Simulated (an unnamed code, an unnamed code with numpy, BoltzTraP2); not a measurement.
# SnBr2: band edges, effective masses and transport, part 2 of 2

Wanted: the gap, valleys, effective masses and constant-relaxation-time transport of SnBr2.

unnamed code; DFT PBEsol, scalar-relativistic, plane waves, PAW.

So far. Step 5 (Band mesh and path): The path shows an indirect gap of 1.79 eV (valence top at H, conduction bottom at A). The least direct gap is 2.00 eV. Step 8 (Curvature at the band edges): The refined gap is 1.786 eV, within a few meV of the value on the ground-state mesh.

## (9) Transport from the interpolated bands

Boltzmann transport with one relaxation time: doping only moves the chemical potential, and τ drops out of the Seebeck and Hall coefficients.

This step: DFT PBEsol, scalar-relativistic, plane waves, PAW (unnamed code with numpy post-processing).

This step gave:

```yaml
hole_density_of_states_mass_at_300_k: 1.61 m_e, all valleys
electron_density_of_states_mass_at_300_k: 0.49 m_e, all valleys; rough where light
gap_used: 1.786 eV
```

Rigid bands, constant relaxation time; rows that the mesh does not resolve are left out; y agrees with x. Transport, by row, the first 40 of 48 rows:

```csv
T (K),"doping (cm^-3, + holes)",mu - E_VBM (eV),S x (uV/K),S z (uV/K),sigma/tau x (1/(Ω m s)),sigma/tau z (1/(Ω m s)),kappa_e/tau x (W/(m K s)),kappa_e/tau z (W/(m K s)),S² sigma/tau x (W/(m K² s)),S² sigma/tau z (W/(m K² s)),"R_H, B along z (cm³/C)",Lorenz number (1e-8 V²/K²),conductivity mass (m_e),minority/majority carriers,mean S with tau ~ 1/DOS (uV/K)
300,-1.00e21,2.305,-14.2,-12.9,5.67e19,2.62e18,4.07e14,2.11e13,1.15e10,4.39e8,-0.00568,2.4,0.729,9.60e-41,-1.8
300,-3.00e20,2.05,-46.3,-8.3,2.22e19,2.32e18,1.56e14,1.53e13,4.75e10,1.59e8,-0.0204,2.33,0.543,6.20e-36,-19.6
300,-1.00e20,1.928,-76.5,-55.4,8.23e18,1.40e18,5.72e13,8.56e12,4.82e10,4.31e9,-0.062,2.29,0.473,2.10e-33,-34.8
300,-3.00e19,1.846,-136.8,-122.5,2.63e18,5.27e17,1.67e13,2.96e12,4.92e10,7.91e9,-0.208,2.09,0.438,1.70e-31,-89.4
300,-1.00e19,1.799,-214,-201.5,8.97e17,1.89e17,5.36e12,9.97e11,4.11e10,7.66e9,-0.626,1.97,0.426,3.00e-30,-161.8
300,-3.00e18,1.761,-310.9,-298.8,2.71e17,5.82e16,1.57e12,2.98e11,2.62e10,5.19e9,-2.09,1.91,0.422,4.40e-29,-255.3
300,-1.00e18,1.731,-403.5,-391.5,9.06e16,1.96e16,5.20e11,9.91e10,1.48e10,3.00e9,-6.27,1.89,0.421,4.30e-28,-346.7
300,-1.00e17,1.67,-601,-589,9.07e15,1.96e15,5.18e10,9.90e9,3.28e9,6.81e8,-62.8,1.88,0.421,4.40e-26,-543.5
300,1.00e17,0.1613,770.5,760.4,2.83e15,2.43e15,2.14e10,1.66e10,1.68e9,1.40e9,49.8,2.45,1.05,4.50e-26,689.7
300,1.00e18,0.1016,572.3,562.2,2.83e16,2.42e16,2.14e11,1.66e11,9.27e9,7.66e9,4.97,2.45,1.05,4.40e-28,491.5
300,3.00e18,0.0729,478.2,468.1,8.48e16,7.26e16,6.44e11,4.98e11,1.94e10,1.59e10,1.65,2.46,1.05,4.90e-29,397.3
300,1.00e19,0.0407,376.5,366.3,2.82e17,2.41e17,2.16e12,1.67e12,3.99e10,3.23e10,0.493,2.48,1.05,4.20e-30,295.2
300,3.00e19,0.0093,287.5,276.9,8.38e17,7.11e17,6.57e12,5.06e12,6.92e10,5.45e10,0.161,2.54,1.06,4.20e-31,205
300,1.00e20,-0.0313,202.6,191.1,2.71e18,2.25e18,2.27e13,1.73e13,1.11e11,8.23e10,0.0448,2.72,1.1,2.60e-32,114.3
300,3.00e20,-0.0792,153.7,140.6,7.60e18,6.03e18,6.85e13,5.09e13,1.79e11,1.19e11,0.0121,2.95,1.2,1.40e-33,44.3
300,1.00e21,-0.1401,130.6,118.4,2.24e19,1.64e19,1.72e14,1.22e14,3.83e11,2.30e11,0.00205,2.54,1.38,3.90e-35,-6.6
600,-1.00e21,2.298,-31.8,-59,5.54e19,2.95e18,7.78e14,7.20e13,5.60e10,1.03e10,-0.0056,2.39,0.743,1.30e-20,-2.8
600,-3.00e20,2.039,-83.6,-31.2,2.16e19,2.11e18,2.73e14,2.44e13,1.51e11,2.05e9,-0.0204,2.1,0.56,6.40e-18,-42.2
600,-1.00e20,1.907,-141,-98.5,7.90e18,1.17e18,9.96e13,1.08e13,1.57e11,1.14e10,-0.0621,2.06,0.498,2.50e-16,-80
600,-3.00e19,1.809,-223,-188.3,2.48e18,4.29e17,3.01e13,3.63e12,1.24e11,1.52e10,-0.208,1.97,0.47,5.50e-15,-157.7
600,-1.00e19,1.741,-310.1,-277.9,8.41e17,1.52e17,1.00e13,1.25e12,8.09e10,1.17e10,-0.625,1.93,0.461,6.20e-14,-243.3
600,-3.00e18,1.674,-411.1,-379.7,2.54e17,4.65e16,2.99e12,3.78e11,4.29e10,6.70e9,-2.08,1.91,0.458,7.40e-13,-343.6
600,-1.00e18,1.616,-504.9,-473.8,8.47e16,1.56e16,9.96e11,1.26e11,2.16e10,3.50e9,-6.26,1.91,0.457,6.80e-12,-437.2
600,-1.00e17,1.496,-703,-672,8.48e15,1.56e15,9.95e10,1.26e10,4.19e9,7.06e8,-62.6,1.9,0.456,6.90e-10,-635.2
600,1.00e17,0.4059,946.3,925.5,2.21e15,1.66e15,2.96e10,2.02e10,1.98e9,1.42e9,29.1,2.18,1.39,6.90e-10,808
600,1.00e18,0.2868,748,727.2,2.21e16,1.66e16,2.96e11,2.02e11,1.23e10,8.76e9,2.91,2.18,1.39,6.90e-12,609.7
600,3.00e18,0.2299,653.5,632.7,6.62e16,4.96e16,8.87e11,6.06e11,2.83e10,1.99e10,0.969,2.18,1.39,7.70e-13,515.1
600,1.00e19,0.1674,550.3,529.6,2.20e17,1.65e17,2.95e12,2.01e12,6.67e10,4.63e10,0.289,2.18,1.4,6.90e-14,411.9
600,3.00e19,0.1098,457.3,436.6,6.58e17,4.92e17,8.74e12,5.97e12,1.38e11,9.38e10,0.0944,2.16,1.4,7.50e-15,318.6
600,1.00e20,0.045,359,338.5,2.16e18,1.60e18,2.81e13,1.91e13,2.79e11,1.84e11,0.0265,2.12,1.43,6.40e-16,219.5
600,3.00e20,-0.018,276.7,257,6.27e18,4.55e18,7.64e13,5.15e13,4.80e11,3.00e11,0.00735,1.99,1.48,6.30e-17,136.8
600,1.00e21,-0.0953,197.1,179.6,1.93e19,1.34e19,1.98e14,1.29e14,7.51e11,4.31e11,0.00117,1.69,1.63,4.30e-18,67.5
900,-1.00e21,2.281,-53.7,-119.8,5.35e19,3.64e18,1.12e15,1.51e14,1.54e11,5.23e10,-0.00547,2.39,0.764,1.20e-13,-7.6
900,-3.00e20,2.02,-114.6,-67.4,2.06e19,1.91e18,3.62e14,3.97e13,2.71e11,8.67e9,-0.0204,1.97,0.587,1.20e-11,-64.4
900,-1.00e20,1.872,-186.9,-136.3,7.48e18,9.56e17,1.28e14,1.34e13,2.61e11,1.78e10,-0.0621,1.88,0.531,2.40e-10,-121.3
900,-3.00e19,1.752,-278.8,-231.3,2.33e18,3.38e17,3.94e13,4.12e12,1.81e11,1.81e10,-0.208,1.84,0.507,3.70e-9,-208.4
900,-1.00e19,1.658,-369.5,-323.3,7.86e17,1.18e17,1.32e13,1.39e12,1.07e11,1.24e10,-0.625,1.83,0.5,3.70e-8,-297.8
900,-3.00e18,1.562,-471.8,-426.1,2.37e17,3.62e16,3.97e12,4.18e11,5.27e10,6.57e9,-2.08,1.82,0.498,4.30e-7,-399.6
900,-1.00e18,1.476,-566,-520.5,7.90e16,1.21e16,1.32e12,1.40e11,2.53e10,3.28e9,-6.26,1.82,0.497,3.90e-6,-493.7
900,-1.00e17,1.297,-764,-717.8,7.91e15,1.22e15,1.36e11,1.64e10,4.62e9,6.26e8,-62.5,1.88,0.497,3.90e-4,-691.8
```

Mean of the diagonal. Table of Seebeck coefficient by p-type doping:

```csv
p-type doping (cm^-3),300 K (μV/K),600 K (μV/K),900 K (μV/K)
1.0e17,767,939,1002
1.0e18,569,741,807
3.0e18,475,647,712
1.0e19,373,543,609
3.0e19,284,450,514
1.0e20,199,352,412
3.0e20,149,270,320
1.0e21,126,191,224
```

The density of states has structure finer than the step of the table below, so its rows give means over 0.2 eV, whole bins alone (the curve runs from -1.5 to 3.28 eV). Peaks (eV: height): -0.22: 6.93, 3.02: 2.66.

The density of states by energy, zero at the valence-band maximum; means over each step:

```csv
energy (eV),density of states (states/eV/cell)
-1.4,0.316
-1.2,0.00245
-1.0,0.0258
-0.8,0.140
-0.6,1.38
-0.4,4.09
-0.2,4.20
0.0,0.161
0.2,0
0.4,0
0.6,0
0.8,0
1.0,0
1.2,0
1.4,0
1.6,0
1.8,0.0335
2.0,0.180
2.2,0.293
2.4,0.456
2.6,1.13
2.8,1.90
3.0,2.39
```

Settings: bands on 18×18×10 points, 1869 star functions (5 a point), sums on 96×96×55; no shift of the gap.

The thermal density-of-states mass of electrons, 0.49 mₑ, agrees with 0.46 mₑ from the curvature and the valley count.

## (10) BoltzTraP2

BoltzTraP2 reads the same dense bands, as an independent check.

This step: DFT PBEsol, scalar-relativistic, plane waves, PAW; rigid bands, constant relaxation time (BoltzTraP2 26.3.1).

On the command line:

```bash
$ btp2 -vv -n 2 interpolate -m 5 -e -0.1 -E 0.1 boltztrap.boltztrap
$ btp2 -vv -n 2 integrate interpolation.bt2 300:1000:300
```

Elapsed: 4 s, on 2 threads of Arm Neoverse V2, shared host; peak memory 0.57 GiB; 4.2 s of CPU time.

Resolved: 1.6 or more steps of the interpolation mesh to the thermal or Fermi wavevector, and some 400 points in the thermal shell; interpolated between the rows of .condtens and .halltens to the stated doping; y agrees with x. Transport, by row:

```csv
T (K),"doping (cm^-3, + holes)",mu - E_VBM (eV),S x (uV/K),S z (uV/K),sigma/tau x (1/(Ω m s)),sigma/tau z (1/(Ω m s)),kappa_e/tau x (W/(m K s)),kappa_e/tau z (W/(m K s)),"R_H xyz, B along z (cm³/C)",resolved by the mesh
300,-1.00e21,2.306,-14.2,-12.8,5.57e19,2.63e18,4.22e14,2.12e13,-0.00578,yes
300,-3.00e20,2.05,-41,-8.6,2.20e19,2.31e18,1.58e14,1.54e13,-0.0206,no
300,-1.00e20,1.928,-74.2,-58.1,8.50e18,1.42e18,5.59e13,8.51e12,-0.06,no
300,-3.00e19,1.847,-136.4,-126.3,2.69e18,5.23e17,1.70e13,2.90e12,-0.203,no
300,-1.00e19,1.8,-215.5,-203.1,9.10e17,1.84e17,5.44e12,1.03e12,-0.615,no
300,-1.00e18,1.732,-404.7,-388.6,9.17e16,1.94e16,5.27e11,1.05e11,-6.19,no
300,1.00e18,0.1016,574.4,553.9,2.83e16,2.53e16,2.10e11,1.79e11,4.92,yes
300,1.00e19,0.0406,378.5,359.5,2.82e17,2.49e17,2.12e12,1.79e12,0.487,yes
300,3.00e19,0.0092,289.1,272.8,8.41e17,7.26e17,6.46e12,5.31e12,0.159,yes
300,1.00e20,-0.0312,202.5,190.6,2.73e18,2.26e18,2.25e13,1.75e13,0.0442,no
300,3.00e20,-0.0789,152.5,140.8,7.59e18,6.03e18,6.86e13,5.07e13,0.0121,yes
300,1.00e21,-0.1399,130.9,118,2.23e19,1.64e19,1.72e14,1.22e14,0.00205,yes
600,-1.00e21,2.298,-32.1,-59.7,5.55e19,2.95e18,7.78e14,7.19e13,-0.00559,yes
600,-3.00e20,2.039,-83,-30.7,2.15e19,2.11e18,2.75e14,2.44e13,-0.0205,yes
600,-1.00e20,1.907,-140,-99.3,7.97e18,1.18e18,9.96e13,1.06e13,-0.0615,no
600,-3.00e19,1.81,-222.7,-190.1,2.52e18,4.27e17,3.01e13,3.58e12,-0.205,yes
600,-1.00e19,1.741,-310.1,-279.7,8.53e17,1.51e17,1.00e13,1.24e12,-0.615,yes
600,-1.00e18,1.617,-505,-475.3,8.59e16,1.55e16,9.95e11,1.26e11,-6.16,yes
600,1.00e18,0.287,747.8,725.7,2.21e16,1.67e16,2.95e11,2.05e11,2.9,yes
600,1.00e19,0.1676,550.2,528.2,2.20e17,1.66e17,2.94e12,2.04e12,0.288,yes
600,3.00e19,0.11,457.1,435.4,6.58e17,4.94e17,8.72e12,6.05e12,0.0942,yes
600,1.00e20,0.0452,358.7,337.6,2.16e18,1.61e18,2.81e13,1.93e13,0.0265,yes
600,3.00e20,-0.0178,276.4,256.6,6.26e18,4.55e18,7.65e13,5.17e13,0.00736,yes
600,1.00e21,-0.0951,197,179.4,1.93e19,1.33e19,1.99e14,1.29e14,0.00117,yes
900,-1.00e21,2.282,-54,-120,5.35e19,3.64e18,1.11e15,1.51e14,-0.00547,yes
900,-3.00e20,2.02,-114.3,-67.1,2.06e19,1.91e18,3.63e14,3.97e13,-0.0205,yes
900,-1.00e20,1.872,-186.1,-136.7,7.52e18,9.57e17,1.29e14,1.32e13,-0.0619,yes
900,-3.00e19,1.752,-278.1,-232.3,2.35e18,3.38e17,3.94e13,4.07e12,-0.206,yes
900,-1.00e19,1.659,-368.9,-324.4,7.92e17,1.18e17,1.32e13,1.37e12,-0.62,yes
900,-1.00e18,1.476,-565.5,-521.6,7.97e16,1.21e16,1.32e12,1.37e11,-6.2,yes
900,1.00e18,0.5108,813.1,794,1.78e16,1.22e16,2.06e11,1.34e11,1.07,yes
900,1.00e19,0.3321,614.9,595.8,1.78e17,1.22e17,2.05e12,1.33e12,0.105,yes
900,3.00e19,0.2465,520.5,501.5,5.32e17,3.64e17,6.11e12,3.96e12,0.0342,yes
900,1.00e20,0.1519,418,399.2,1.76e18,1.20e18,2.00e13,1.29e13,0.00932,yes
900,3.00e20,0.0633,326.2,308,5.20e18,3.50e18,5.70e13,3.65e13,0.00227,yes
900,1.00e21,-0.0406,229.1,212.3,1.65e19,1.08e19,1.65e14,1.04e14,-3.50e-5,yes
```

Where its mesh resolves the carriers it lies within 2 µV/K of the own sums, in the mean over directions.

## (11) Summary of results

```
gap                                                      : 1.786 eV, indirect
valence-band maximum                                     : H
conduction-band minimum                                  : A
electron masses (mₑ)                                     : 0.289, 0.289, 1.19
hole masses (mₑ)                                         : 0.874, 0.874, 0.946
hole valleys                                             : 2
Seebeck coefficient at 300 K, n-type 1e19 cm⁻³ (x, y, z) : -214, -214, -202 µV/K
Seebeck coefficient at 300 K, p-type 1e19 cm⁻³ (x, y, z) : 376, 376, 366 µV/K
```

In words: SnBr2 has an indirect gap of 1.79 eV at this level, from H to A, with conductivity masses of 0.39 mₑ (from the curvature) for electrons and 0.90 mₑ for holes. The conduction valley is strongly anisotropic: its heaviest mass is 4.1 times its lightest. At 1e20 cm⁻³ and 300 K the power factor over τ is larger for holes, by a factor of 3.0; equal relaxation times are assumed, which favours heavy bands. BoltzTraP2 and the finer own interpolation differ by 0 µV/K in the median over 29 shared points, 1 at most. Between 1e17 and 1e18 cm⁻³ the Seebeck coefficient of holes falls by 198 µV/K, the (k/e) ln 10 = 198 µV/K a decade of a non-degenerate gas. At 300 K and 1e18 cm⁻³ the holes give a Lorenz number of 2.45e-8 V²/K², against 1.86e-8 for one parabolic band: non-parabolic or further bands raise it, and so does an edge that the interpolation resolves poorly, so the value is rough. Semilocal functionals usually give gaps that are too small, and light masses that are too light along with them. Spin–orbit coupling is left out, which can shift and split bands of the heavier elements. If the crystal is layered, the relaxed spacing and all that follows from it lack the dispersion forces that bind the layers.

[Launcher and loader lines and one remark on files are left out of these logs.]

[Logs are printed without paths, hosts, clocks, repeated set-up lines and the standing remarks that a program may print on its own settings, such as how far it seeks lower states.]

[Hosts, paths, dates, database ids (printed as entryN), source tags and the programs' standing remarks are cut or masked in the printed files.]
